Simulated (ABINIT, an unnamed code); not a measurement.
# Quasiparticle gap of KRb2InF6 (Fm-3m) in ABINIT, part 3 of 3

How does a plane-wave GW calculation on KRb2InF6 (Fm-3m) run from the first input to the gap?

ABINIT 10.8.3; LDA and many-body steps on it, plane waves. Known limits of the many-body steps: not at the basis limit; no spin-orbit coupling; coarse k mesh.

So far. Step 4 (Empty states on the mesh, 2×2×2 mesh, 472 bands): On this mesh the gap is 5.266 eV. Step 5 (Screening, 2×2×2 mesh, 430 bands, screening to 217.7 eV): Local fields lower ε∞ by 10 %. On a Γ-centred mesh this coarse the value itself is usually too large, while a short band sum pulls it down.

## Step 6: Self-energy, 2×2×2 mesh, 430 bands, screening to 217.7 eV

The self-energy is evaluated for the states that the input lists, and the levels follow from it, in one-shot runs by the linearised quasiparticle equation.

This step: G0W0 on LDA, plane waves, norm-conserving pseudopotentials.

Input file run.abi:

```
acell 3*1.0 Angstrom
rprim 
  -0.000000000000 4.545515000000 4.545515000000
  4.545515000000 -0.000000000000 4.545515000000
  4.545515000000 4.545515000000 -0.000000000000
ntypat 4
znucl 19 37 49 9
natom 10
typat 1 2 2 3 4 4 4 4 4 4
xred 
  0.500000000000 0.500000000000 0.500000000000
  0.250000000000 0.250000000000 0.250000000000
  0.750000000000 0.750000000000 0.750000000000
  0.000000000000 -0.000000000000 -0.000000000000
  0.228000000000 0.228000000000 0.772000000000
  0.772000000000 0.772000000000 0.228000000000
  0.772000000000 0.228000000000 0.228000000000
  0.228000000000 0.772000000000 0.772000000000
  0.228000000000 0.772000000000 0.228000000000
  0.772000000000 0.228000000000 0.772000000000
pp_dirpath "pseudos"
pseudos "K.upf, Rb.upf, In.upf, F.upf"
ecut 36
ngkpt 2 2 2
nshiftk 1
shiftk 0 0 0
kptopt 1
chksymbreak 0
istwfk *1
occopt 1
irdwfk 1
optdriver 4
nband 430
gwcalctyp 0
ecutsigx 36
symsigma 1
nkptgw 2
kptgw 
  0.5000000000 0.0000000000 0.0000000000
  0.0000000000 0.0000000000 0.0000000000
bdgw 
  44 47
  43 48
ecuteps 8
irdscr 1
ppmodel 1
indata_prefix "in"
outdata_prefix "out"
tmpdata_prefix "tmp"
```

Started as:

```sh
$ OMP_NUM_THREADS=1 mpirun -n 8 abinit run.abi > log
```

Numbers of over 12 decimals in the logs are rounded to 6 here.

The program printed:

```text
.Version 10.8.3 of ABINIT. v10.8.2 released Aug 2026.

 Symmetries : space group Fm -3 m (#225); Bravais cF (face-center cubic)
[... echo of the input left out ...]
== DATASET  1 ==================================================================
-   mpi_nproc: 8, omp_nthreads: 1 (-1 if OMP is not activated)

--- !DatasetInfo
iteration_state: {dtset: 1, }
dimensions: {natom: 10, nkpt: 3, mband: 430, nsppol: 1, nspinor: 1, nspden: 1, mpw: 13107, }
cutoff_energies: {ecut:  36.0, pawecutdg:  -1.0, }
electrons: {nelect:   9.00000000E+01, charge:   0.00000000E+00, occopt:   1.00000000E+00, tsmear:   1.00000000E-02, }

 SIGMA: Calculation of the GW corrections

 Based on a program developped by R.W. Godby, V. Olevano, G. Onida, and L. Reining.
 Incorporated in ABINIT by V. Olevano, G.-M. Rignanese, and M. Torrent.
.Using double precision arithmetic ; gwpc =  8

[... cell and pseudopotentials left out ...]
--------------------------------------------------------------------------------

 ==== K-mesh for the wavefunctions ====
 Number of points in the irreducible wedge :     3
[... list of points left out ...]
 Together with 48 symmetry operations and time-reversal symmetry
 yields     8 points in the full Brillouin Zone.

 ==== Q-mesh for screening function ====
 Number of points in the irreducible wedge :     3
[... list of points left out ...]
 Together with 48 symmetry operations and time-reversal symmetry
 yields     8 points in the full Brillouin Zone.

 vcoul_init : cutoff-mode = AUXILIARY_FUNCTION
 q-points for optical limit:   1
     1)      0.000010    0.000020    0.000030
 setmesh: FFT mesh size selected  =    72x   72x   72
          total number of points  =       373248

 Number of electrons calculated from density =   90.0000; Expected =   90.0000
 average of density, n =  0.071001
 r_s =    1.4981
 omega_plasma =   25.7033 [eV]

 === KS Band Gaps ===
  >>>> For spin  1
   Minimum direct gap =   5.3583 [eV], located at k-point      :   0.0000  0.0000  0.0000
   Fundamental gap    =   5.2661 [eV], Top of valence bands at :   0.5000  0.0000  0.0000
                                       Bottom of conduction at :   0.0000  0.0000  0.0000
 SIGMA fundamental parameters:
 PLASMON POLE MODEL  1
 number of plane-waves for SigmaX                13107
 number of plane-waves for SigmaC and W           1363
 number of plane-waves for wavefunctions         13107
 number of bands                                   430
 number of independent spin polarizations            1
 number of spinorial components                      1
 number of k-points in IBZ                           3
 number of q-points in IBZ                           3
 number of symmetry operations                      48
 number of k-points in BZ                            8
 number of q-points in BZ                            8
 number of frequencies for dSigma/dE                 9
 frequency step for dSigma/dE [eV]                0.25
 number of omega for Sigma on real axis              0
 max omega for Sigma on real axis  [eV]           0.00
 zcut for avoiding poles [eV]                     0.10

 EPSILON^-1 parameters (SCR file):
 dimension of the eps^-1 matrix on file           1363
 dimension of the eps^-1 matrix used              1363
 number of plane-waves for wavefunctions         13107
 number of bands                                   430
 number of q-points in IBZ                           3
 number of frequencies                               2
 number of real frequencies                          1
 number of imag frequencies                          1

 matrix elements of self-energy operator (all in [eV])

 Perturbative Calculation

--- !SelfEnergy_ee
iteration_state: {dtset: 1, }
kpoint     : [   0.500,    0.000,    0.000, ]
spin       : 1
KS_gap     :    6.662
QP_gap     :   10.620
Delta_QP_KS:    3.958
data: !SigmaeeData |
     Band     E0 <VxcDFT>   SigX SigC(E0)      Z dSigC/dE  Sig(E)    E-E0       E
       44  -1.439 -23.263 -30.029   4.731   0.808  -0.238 -24.907  -1.644  -3.084
       45  -1.439 -23.263 -30.029   4.731   0.808  -0.238 -24.907  -1.644  -3.084
       46   5.222 -15.623 -10.574  -2.376   0.866  -0.155 -13.309   2.314   7.536
       47   6.491 -10.257  -5.455  -2.656   0.887  -0.127  -8.352   1.904   8.395

--- !SelfEnergy_ee
iteration_state: {dtset: 1, }
kpoint     : [   0.000,    0.000,    0.000, ]
spin       : 1
KS_gap     :    5.358
QP_gap     :    9.164
Delta_QP_KS:    3.806
data: !SigmaeeData |
     Band     E0 <VxcDFT>   SigX SigC(E0)      Z dSigC/dE  Sig(E)    E-E0       E
       43  -1.531 -22.100 -29.597   5.171   0.799  -0.251 -23.959  -1.859  -3.390
       44  -1.531 -22.100 -29.597   5.171   0.799  -0.251 -23.959  -1.859  -3.390
       45  -1.531 -22.100 -29.597   5.171   0.799  -0.251 -23.959  -1.859  -3.390
       46   3.827 -11.717  -6.952  -2.561   0.884  -0.132  -9.769   1.947   5.774
       47   7.409  -8.254  -3.378  -2.716   0.901  -0.110  -6.308   1.947   9.355
       48   7.409  -8.254  -3.378  -2.716   0.901  -0.110  -6.308   1.947   9.355

== END DATASET(S) ==============================================================
================================================================================

 -outvars: echo values of variables after computation  --------
           etotal      0.0000000000E+00
            nband         430
             nkpt           3
          spgroup         225
 [... the other variables as echoed above ...]

 Calculation completed.
```

Hardware: 8 MPI ranks of Intel Xeon 6975P-C (Granite Rapids), shared host.

Numbers from this step:

```
G0W0 gap on the points computed              : 8.858 eV
starting gap on the mesh                     : 5.266 eV
k of the valence top                         : 0.5, 0, 0
k of the conduction bottom                   : 0, 0, 0
Z at the valence top                         : 0.808
Z at the conduction bottom                   : 0.884
least direct G0W0 gap on the computed points : 9.164 eV
```

The gap on the mesh goes from 5.27 eV to 8.86 eV, a correction of +3.59 eV.

Limits: finite bands, cutoff and mesh; no spin-orbit coupling; coarse k mesh. v1 is the top filled band, c1 the lowest empty one. The levels before and after the correction (eV, zero at the valence-band top of each column):

```
           conduction bottom  valence top
Kohn-Sham               5.27         0.00
     G0W0               8.86         0.00
```

|  | level | energy (eV) |
| --- | --- | --- |
| Kohn-Sham | (0.5 0 0) v2-v1 | 0.000 |
| Kohn-Sham | (0.5 0 0) c1 | 6.662 |
| Kohn-Sham | (0.5 0 0) c2 | 7.930 |
| Kohn-Sham | Γ v3-v1 | -0.092 |
| Kohn-Sham | Γ c1 | 5.266 |
| Kohn-Sham | Γ c2-c3 | 8.848 |
| G0W0 | (0.5 0 0) v2-v1 | 0.000 |
| G0W0 | (0.5 0 0) c1 | 10.620 |
| G0W0 | (0.5 0 0) c2 | 11.479 |
| G0W0 | Γ v3-v1 | -0.306 |
| G0W0 | Γ c1 | 8.858 |
| G0W0 | Γ c2-c3 | 12.439 |

## Step 8: Outcome

```json
{"LDA gap": "5.27 eV, indirect", "G0W0 gap on the mesh": "8.86 eV", "GW settings": "2×2×2 mesh, 430 bands, screening to 217.7 eV, Godby-Needs plasmon pole", "known limits": "not at the basis limit; no spin-orbit coupling; coarse k mesh"}
```

**Reading.** G0W0 moves the gap on the mesh from 5.27 eV to 8.86 eV (+3.59 eV), with Z of 0.81 and 0.88 at the edges. Local fields lower the RPA ε∞ on this mesh from 2.31 to 2.08; a Γ-centred mesh this coarse tends to raise both, most where the direct gap is narrow, while a short band sum lowers them. Only 2 of the mesh's irreducible points were corrected, so a valley elsewhere could overtake. The dearest step here is «empty states on the mesh». Bands and cutoff are finite, so the gap is not at the basis limit. The miss can reach some tenths of an eV and take either sign; the mesh is an error of its own. In the G0W0 run levels were corrected at 2 k points alone, so a gap called «on the mesh» is the least over those, and an edge elsewhere would be missed. The 2×2×2 mesh is coarse for this cell, which bears on the long-range parts of exchange and screening. The many-body steps are scalar-relativistic: spin-orbit coupling is not in them.

[Paths, hosts, dates, memory and timing lines, banners, echoed tables and standing remarks are left out of the program output.]

[Logs are printed without paths, hosts, clocks, repeated set-up lines and the standing remarks that a program may print on its own settings, such as how far it seeks lower states.]

[Runs of the session that timed out or met a known fault of the program may be left out.]

[Hosts, paths, dates, database ids (printed as entryN), source tags and the programs' standing remarks are cut or masked in the printed files.]

[G0W0 gaps are taken among the corrected bands and points alone; a level outside them can change the order at an edge.]

[Where the unnamed code stands beside ABINIT at settings called matched, ABINIT's density can come from a denser mesh and the files from another edition; pairs whose starting gaps differed by over 0.03 eV were left out, so agreement reads better than it is.]
